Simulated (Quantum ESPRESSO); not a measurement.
# Grüneisen parameters and expansion of BeSe (F-43m), part 3 of 8

Which modes of BeSe drive its thermal expansion?

Measurements to reproduce:
- bulk modulus 92 GPa near room temperature (given in “High-Throughput Prediction of Finite-Temperature Properties using the Quasi-Harmonic Approximation”, 2016, arXiv:1603.06924)

Quantum ESPRESSO 7.5; DFT LDA, scalar-relativistic, plane waves, GBRV ultrasoft pseudopotentials.

So far. Step 2 (A first coarse run): The start is under 0.81 GPa at this level and looks like an insulator or semiconductor on this mesh. Step 3 (Relaxation): After the last step pw.x solved the final cell once more on a basis chosen for it, which moves the energy without moving the atoms.

The database entry behind the starting cell differs from later determinations by our own check (about 1.3 % short), so it need not match the best structure at ambient conditions.

## Step 4: Ground state at this cell

A tight ground state at this cell gives the energy of this member; its pressure is the stress at this cutoff, which can carry an offset from the finite basis.

File scf.in:

```
&CONTROL
  calculation = 'scf'
  prefix      = 'x'
  outdir      = './tmp'
  pseudo_dir  = './pseudo'
  tprnfor     = .true.
  tstress     = .true.
/
&SYSTEM
  ibrav       = 0
  nat         = 2
  ntyp        = 2
  ecutwfc     = 45.0
  ecutrho     = 270.0
  occupations = 'fixed'
  nbnd        = 7
/
&ELECTRONS
  conv_thr         = 1.0d-12
  mixing_beta      = 0.7
  electron_maxstep = 100
/
ATOMIC_SPECIES
 Be      9.0122  Be.upf
 Se     78.9710  Se.upf
CELL_PARAMETERS angstrom
     0.000000000    2.542246495    2.542246495
     2.542246495    0.000000000    2.542246495
     2.542246495    2.542246495    0.000000000
ATOMIC_POSITIONS crystal
 Be     0.000000000   0.000000000   0.000000000
 Se     0.250000000   0.250000000   0.250000000
K_POINTS automatic
 10 10 10 0 0 0
```

Command:

```bash
$ OMP_NUM_THREADS=1 mpirun -n 8 pw.x -nk 8 -in scf.in > scf.out
```

What it wrote:

```text
[banner, memory and clock lines left out]
Program PWSCF v.7.5

     Message from routine setup:
     using ibrav=0 with symmetry is DISCOURAGED, use correct ibrav instead

     G-vector sticks info

     bravais-lattice index     =            0
     lattice parameter (alat)  =       6.7941  a.u.
     unit-cell volume          =     221.7581 (a.u.)^3
     number of atoms/cell      =            2
     number of atomic types    =            2
     number of electrons       =        10.00
     number of Kohn-Sham states=            7
     kinetic-energy cutoff     =      45.0000  Ry
     charge density cutoff     =     270.0000  Ry
     scf convergence threshold =      1.0E-12
     mixing beta               =       0.7000
     number of iterations used =            8  plain     mixing
     Exchange-correlation= SLA  PZ   NOGX NOGC
                           (   1   1   0   0   0   0   0)

     celldm(1)=   6.794094  celldm(2)=   0.000000  celldm(3)=   0.000000
     celldm(4)=   0.000000  celldm(5)=   0.000000  celldm(6)=   0.000000

     crystal axes: (cart. coord. in units of alat)
               a(1) = (   0.000000   0.707107   0.707107 )
               a(2) = (   0.707107   0.000000   0.707107 )
               a(3) = (   0.707107   0.707107   0.000000 )

     reciprocal axes: (cart. coord. in units 2 pi/alat)
               b(1) = ( -0.707107  0.707107  0.707107 )
               b(2) = (  0.707107 -0.707107  0.707107 )
               b(3) = (  0.707107  0.707107 -0.707107 )

     PseudoPot. # 1 for Be read from file:
     ./pseudo/Be.upf
     Pseudo is Ultrasoft, Zval =  4.0
     Using radial grid of  769 points,  6 beta functions with:
                l(1) =   0
                l(2) =   0
                l(3) =   0
                l(4) =   1
                l(5) =   1
                l(6) =   2
     Q(r) pseudized with 10 coefficients,  rinner =    1.000   1.000   1.000
                                                       1.000   1.000

     PseudoPot. # 2 for Se read from file:
     ./pseudo/Se.upf
     Pseudo is Ultrasoft + core correction, Zval =  6.0
     Using radial grid of  877 points,  6 beta functions with:
                l(1) =   0
                l(2) =   0
                l(3) =   1
                l(4) =   1
                l(5) =   2
                l(6) =   2
     Q(r) pseudized with  8 coefficients,  rinner =    1.300   1.300   1.300
                                                       1.300   1.300

     atomic species   valence    mass     pseudopotential
     Be                4.00     9.01220     Be( 1.00)
     Se                6.00    78.97100     Se( 1.00)

     24 Sym. Ops. (no inversion) found

   Cartesian axes

     site n.     atom                  positions (alat units)
         1        Be     tau(   1) = (   0.0000000   0.0000000   0.0000000  )
         2        Se     tau(   2) = (   0.3535534   0.3535534   0.3535534  )

     number of k points=    47
                       cart. coord. in units 2pi/alat
        k(    1) = (   0.0000000   0.0000000   0.0000000), wk =   0.0020000
        k(    2) = (   0.0707107   0.0707107  -0.0707107), wk =   0.0160000
        k(    3) = (   0.1414214   0.1414214  -0.1414214), wk =   0.0160000
        k(    4) = (   0.2121320   0.2121320  -0.2121320), wk =   0.0160000
        k(    5) = (   0.2828427   0.2828427  -0.2828427), wk =   0.0160000
        k(    6) = (  -0.3535534  -0.3535534   0.3535534), wk =   0.0080000
        k(    7) = (   0.1414214  -0.0000000   0.0000000), wk =   0.0120000
        k(    8) = (   0.2121320   0.0707107  -0.0707107), wk =   0.0480000
        k(    9) = (   0.2828427   0.1414214  -0.1414214), wk =   0.0480000
        k(   10) = (   0.3535534   0.2121320  -0.2121320), wk =   0.0480000
        k(   11) = (  -0.2828427  -0.4242641   0.4242641), wk =   0.0480000
        k(   12) = (  -0.2121320  -0.3535534   0.3535534), wk =   0.0480000
        k(   13) = (  -0.1414214  -0.2828427   0.2828427), wk =   0.0480000
        k(   14) = (  -0.0707107  -0.2121320   0.2121320), wk =   0.0480000
        k(   15) = (   0.0000000  -0.1414214   0.1414214), wk =   0.0240000
        k(   16) = (   0.2828427  -0.0000000   0.0000000), wk =   0.0120000
[...]
k(   40) = (   0.0000000  -0.2828427   0.4242641), wk =   0.0480000
        k(   41) = (  -0.1414214  -0.5656854   0.7071068), wk =   0.0480000
        k(   42) = (  -0.0707107  -0.4949747   0.6363961), wk =   0.0960000
        k(   43) = (  -0.0000000  -0.4242641   0.5656854), wk =   0.0480000
        k(   44) = (  -0.7071068   0.1414214   0.0000000), wk =   0.0240000
        k(   45) = (  -0.1414214  -0.4242641   0.7071068), wk =   0.0480000
        k(   46) = (  -0.0707107  -0.3535534   0.6363961), wk =   0.0480000
        k(   47) = (  -0.7071068   0.2828427   0.0000000), wk =   0.0240000

     Dense  grid:    16529 G-vectors     FFT dimensions: (  36,  36,  36)

     Smooth grid:     9185 G-vectors     FFT dimensions: (  30,  30,  30)

     Initial potential from superposition of free atoms

     starting charge       9.9998, renormalised to      10.0000
     Starting wfcs are    9 randomized atomic wfcs

     per-process dynamical memory:    18.3 Mb

     Self-consistent Calculation

     iteration #  1     ecut=    45.00 Ry     beta= 0.70
     Davidson diagonalization with overlap
     ethr =  1.00E-02,  avg # of iterations =  2.8

     Threshold (ethr) on eigenvalues was too large:
     Diagonalizing with lowered threshold

     Davidson diagonalization with overlap
     ethr =  3.42E-04,  avg # of iterations =  2.1

     total energy              =     -71.30032844 Ry
     estimated scf accuracy    <       0.03597611 Ry

     iteration #  2     ecut=    45.00 Ry     beta= 0.70
     Davidson diagonalization with overlap
     ethr =  3.60E-04,  avg # of iterations =  1.2

     total energy              =     -71.30262157 Ry
     estimated scf accuracy    <       0.00093454 Ry

     iteration #  3     ecut=    45.00 Ry     beta= 0.70
     Davidson diagonalization with overlap
     ethr =  9.35E-06,  avg # of iterations =  6.7

     total energy              =     -71.30279620 Ry
     estimated scf accuracy    <       0.00003919 Ry

     iteration #  4     ecut=    45.00 Ry     beta= 0.70
     Davidson diagonalization with overlap
     ethr =  3.92E-07,  avg # of iterations =  5.0

     total energy              =     -71.30282031 Ry
     estimated scf accuracy    <       0.00000318 Ry

     iteration #  5     ecut=    45.00 Ry     beta= 0.70
     Davidson diagonalization with overlap
     ethr =  3.18E-08,  avg # of iterations =  5.1

     total energy              =     -71.30282390 Ry
     estimated scf accuracy    <       0.00000003 Ry

     iteration #  6     ecut=    45.00 Ry     beta= 0.70
     Davidson diagonalization with overlap
     ethr =  3.36E-10,  avg # of iterations =  9.7

     total energy              =     -71.30282418 Ry
     estimated scf accuracy    <          2.1E-09 Ry

     iteration #  7     ecut=    45.00 Ry     beta= 0.70
     Davidson diagonalization with overlap
     ethr =  2.12E-11,  avg # of iterations =  4.9

     total energy              =     -71.30282418 Ry
     estimated scf accuracy    <          1.6E-10 Ry

     iteration #  8     ecut=    45.00 Ry     beta= 0.70
     Davidson diagonalization with overlap
     ethr =  1.60E-12,  avg # of iterations =  4.7

     total energy              =     -71.30282418 Ry
     estimated scf accuracy    <          1.4E-12 Ry

     iteration #  9     ecut=    45.00 Ry     beta= 0.70
     Davidson diagonalization with overlap
     ethr =  1.00E-13,  avg # of iterations =  5.1

     End of self-consistent calculation

          k = 0.0000 0.0000 0.0000 (  1139 PWs)   bands (ev):

   -92.2805  -8.4724   5.5967   5.5967   5.5967  10.0204  10.5388

          k = 0.0707 0.0707-0.0707 (  1137 PWs)   bands (ev):

   -92.2805  -8.3689   4.6379   5.4460   5.4460  10.1456  10.7859

          k = 0.1414 0.1414-0.1414 (  1134 PWs)   bands (ev):

   -92.2805  -8.0753   2.9034   5.1106   5.1106  10.1154  11.2803

          k = 0.2121 0.2121-0.2121 (  1131 PWs)   bands (ev):

   -92.2805  -7.6523   1.2731   4.7743   4.7743  10.0501  11.5606

          k = 0.2828 0.2828-0.2828 (  1143 PWs)   bands (ev):

   -92.2805  -7.2367   0.0915   4.5440   4.5440   9.9962  11.5500

          k =-0.3536-0.3536 0.3536 (  1158 PWs)   bands (ev):

   -92.2805  -7.0521  -0.3540   4.4634   4.4634   9.9758  11.5066

          k = 0.1414-0.0000 0.0000 (  1147 PWs)   bands (ev):

   -92.2806  -8.3344   4.7964   5.1473   5.1473  10.0690  11.1299

          k = 0.2121 0.0707-0.0707 (  1134 PWs)   bands (ev):

   -92.2805  -8.1039   3.4155   4.7412   4.9562  10.1190  11.2113

          k = 0.2828 0.1414-0.1414 (  1129 PWs)   bands (ev):

   -92.2805  -7.7211   1.8053   4.4067   4.6114  10.2863  11.4099

          k = 0.3536 0.2121-0.2121 (  1132 PWs)   bands (ev):

   -92.2805  -7.2927   0.4996   4.2287   4.2315  10.3252  11.4637

          k =-0.2828-0.4243 0.4243 (  1127 PWs)   bands (ev):

   -92.2805  -7.0146  -0.1923   3.9399   4.2431  10.3572  11.4484

          k =-0.2121-0.3536 0.3536 (  1133 PWs)   bands (ev):

   -92.2805  -7.0770  -0.0452   3.8125   4.4334  10.4349  11.5565

          k =-0.1414-0.2828 0.2828 (  1131 PWs)   bands (ev):

   -92.2805  -7.4321   0.8828   3.8807   4.7633  10.5212  11.6637

          k =-0.0707-0.2121 0.2121 (  1127 PWs)   bands (ev):

   -92.2805  -7.8624   2.3026   4.1635   5.1504  10.5563  11.3167

          k = 0.0000-0.1414 0.1414 (  1141 PWs)   bands (ev):

   -92.2805  -8.2018   3.7803   4.7183   5.4414  10.4095  10.8731

          k = 0.2828-0.0000 0.0000 (  1134 PWs)   bands (ev):

   -92.2805  -7.9429   3.3172   4.2774   4.2774   9.5556  11.8304

          k = 0.3536 0.0707-0.0707 (  1129 PWs)   bands (ev):

[...]
k = 0.4243 0.1414-0.1414 (  1121 PWs)   bands (ev):

[...]
k =-0.2121-0.4950 0.4950 (  1129 PWs)   bands (ev):

[...]
k =-0.1414-0.4243 0.4243 (  1135 PWs)   bands (ev):

[...]
k =-0.0707-0.3536 0.3536 (  1130 PWs)   bands (ev):

[...]
k = 0.0000-0.2828 0.2828 (  1131 PWs)   bands (ev):

[...]
k = 0.4243 0.0000-0.0000 (  1118 PWs)   bands (ev):

[...]
k = 0.4950 0.0707-0.0707 (  1125 PWs)   bands (ev):

[...]
k =-0.1414-0.5657 0.5657 (  1126 PWs)   bands (ev):

[...]
k =-0.0707-0.4950 0.4950 (  1132 PWs)   bands (ev):

[...]
k =-0.0000-0.4243 0.4243 (  1131 PWs)   bands (ev):

[...]
k = 0.5657-0.0000 0.0000 (  1126 PWs)   bands (ev):

[...]
k =-0.0707-0.6364 0.6364 (  1134 PWs)   bands (ev):

[...]
k = 0.0000-0.5657 0.5657 (  1140 PWs)   bands (ev):

[...]
k =-0.7071 0.0000 0.0000 (  1138 PWs)   bands (ev):

[...]
k = 0.2828 0.1414 0.0000 (  1132 PWs)   bands (ev):

[...]
k = 0.3536 0.2121-0.0707 (  1128 PWs)   bands (ev):

[...]
k =-0.2828-0.4243 0.5657 (  1132 PWs)   bands (ev):

[...]
k =-0.2121-0.3536 0.4950 (  1132 PWs)   bands (ev):

[...]
k = 0.4243 0.1414-0.0000 (  1134 PWs)   bands (ev):

[...]
k =-0.2121-0.4950 0.6364 (  1129 PWs)   bands (ev):

[...]
k =-0.1414-0.4243 0.5657 (  1133 PWs)   bands (ev):

[...]
k =-0.0707-0.3536 0.4950 (  1134 PWs)   bands (ev):

[...]
k = 0.0000-0.2828 0.4243 (  1126 PWs)   bands (ev):

   -92.2805  -7.0766   0.9689   2.3516   4.0079  11.2179  11.5190

          k =-0.1414-0.5657 0.7071 (  1124 PWs)   bands (ev):

   -92.2805  -6.7800   0.7891   2.6157   2.8550   9.0589  10.6598

          k =-0.0707-0.4950 0.6364 (  1131 PWs)   bands (ev):

   -92.2805  -6.6007   0.7088   1.8685   2.7868   9.6073  11.6359

          k =-0.0000-0.4243 0.5657 (  1142 PWs)   bands (ev):

   -92.2805  -6.6063   0.9223   1.2831   3.0748  10.1138  13.3069

          k =-0.7071 0.1414 0.0000 (  1136 PWs)   bands (ev):

   -92.2805  -6.5548   0.5046   2.4558   2.5232   8.8224  10.4323

          k =-0.1414-0.4243 0.7071 (  1123 PWs)   bands (ev):

   -92.2805  -6.6898   0.8089   1.8829   2.8373  11.0051  12.0107

          k =-0.0707-0.3536 0.6364 (  1130 PWs)   bands (ev):

   -92.2805  -6.5852   0.8659   1.5985   2.5800  11.4189  12.0726

          k =-0.7071 0.2828 0.0000 (  1134 PWs)   bands (ev):

   -92.2805  -6.5321   0.9244   1.7688   2.1529  10.8045  12.1357

     highest occupied, lowest unoccupied level (ev):     5.5967    7.9885

!    total energy              =     -71.30282418 Ry
     estimated scf accuracy    <          2.1E-13 Ry

     The total energy is the sum of the following terms:
     one-electron contribution =     -15.95360046 Ry
     hartree contribution      =       7.66107742 Ry
     xc contribution           =     -34.19086622 Ry
     ewald contribution        =     -28.81943492 Ry

     convergence has been achieved in   9 iterations

     Forces acting on atoms (cartesian axes, Ry/au):

     atom    1 type  1   force =     0.00000000    0.00000000   -0.00000000
     atom    2 type  2   force =    -0.00000000   -0.00000000    0.00000000

     Total force =     0.000000     Total SCF correction =     0.000000

     Computing stress (Cartesian axis) and pressure

          total   stress  (Ry/bohr**3)                   (kbar)     P=        0.04
   0.00000027  -0.00000000  -0.00000000            0.04       -0.00       -0.00
  -0.00000000   0.00000027  -0.00000000           -0.00        0.04       -0.00
  -0.00000000  -0.00000000   0.00000027           -0.00       -0.00        0.04

     XML data file, charge density, pseudopotentials, collected wavefunctions
```

It took 3.5 s on 8 MPI ranks of Intel Xeon at 2.70GHz, shared host.

On a basis chosen for the relaxed cell the pressure is 0.004 GPa, small enough for phonons.

(Part 3 of 8 ends here.)

[Logs are printed without paths, hosts, clocks, repeated set-up lines and the standing remarks that a program may print on its own settings, such as how far it seeks lower states.]

[Hosts, paths, dates, database ids (printed as entryN), source tags and the programs' standing remarks are cut or masked in the printed files.]

[A step with changed settings may run another functional than the one named; its input shows which.]

[Of the runs on displaced cells, only some may be shown.]
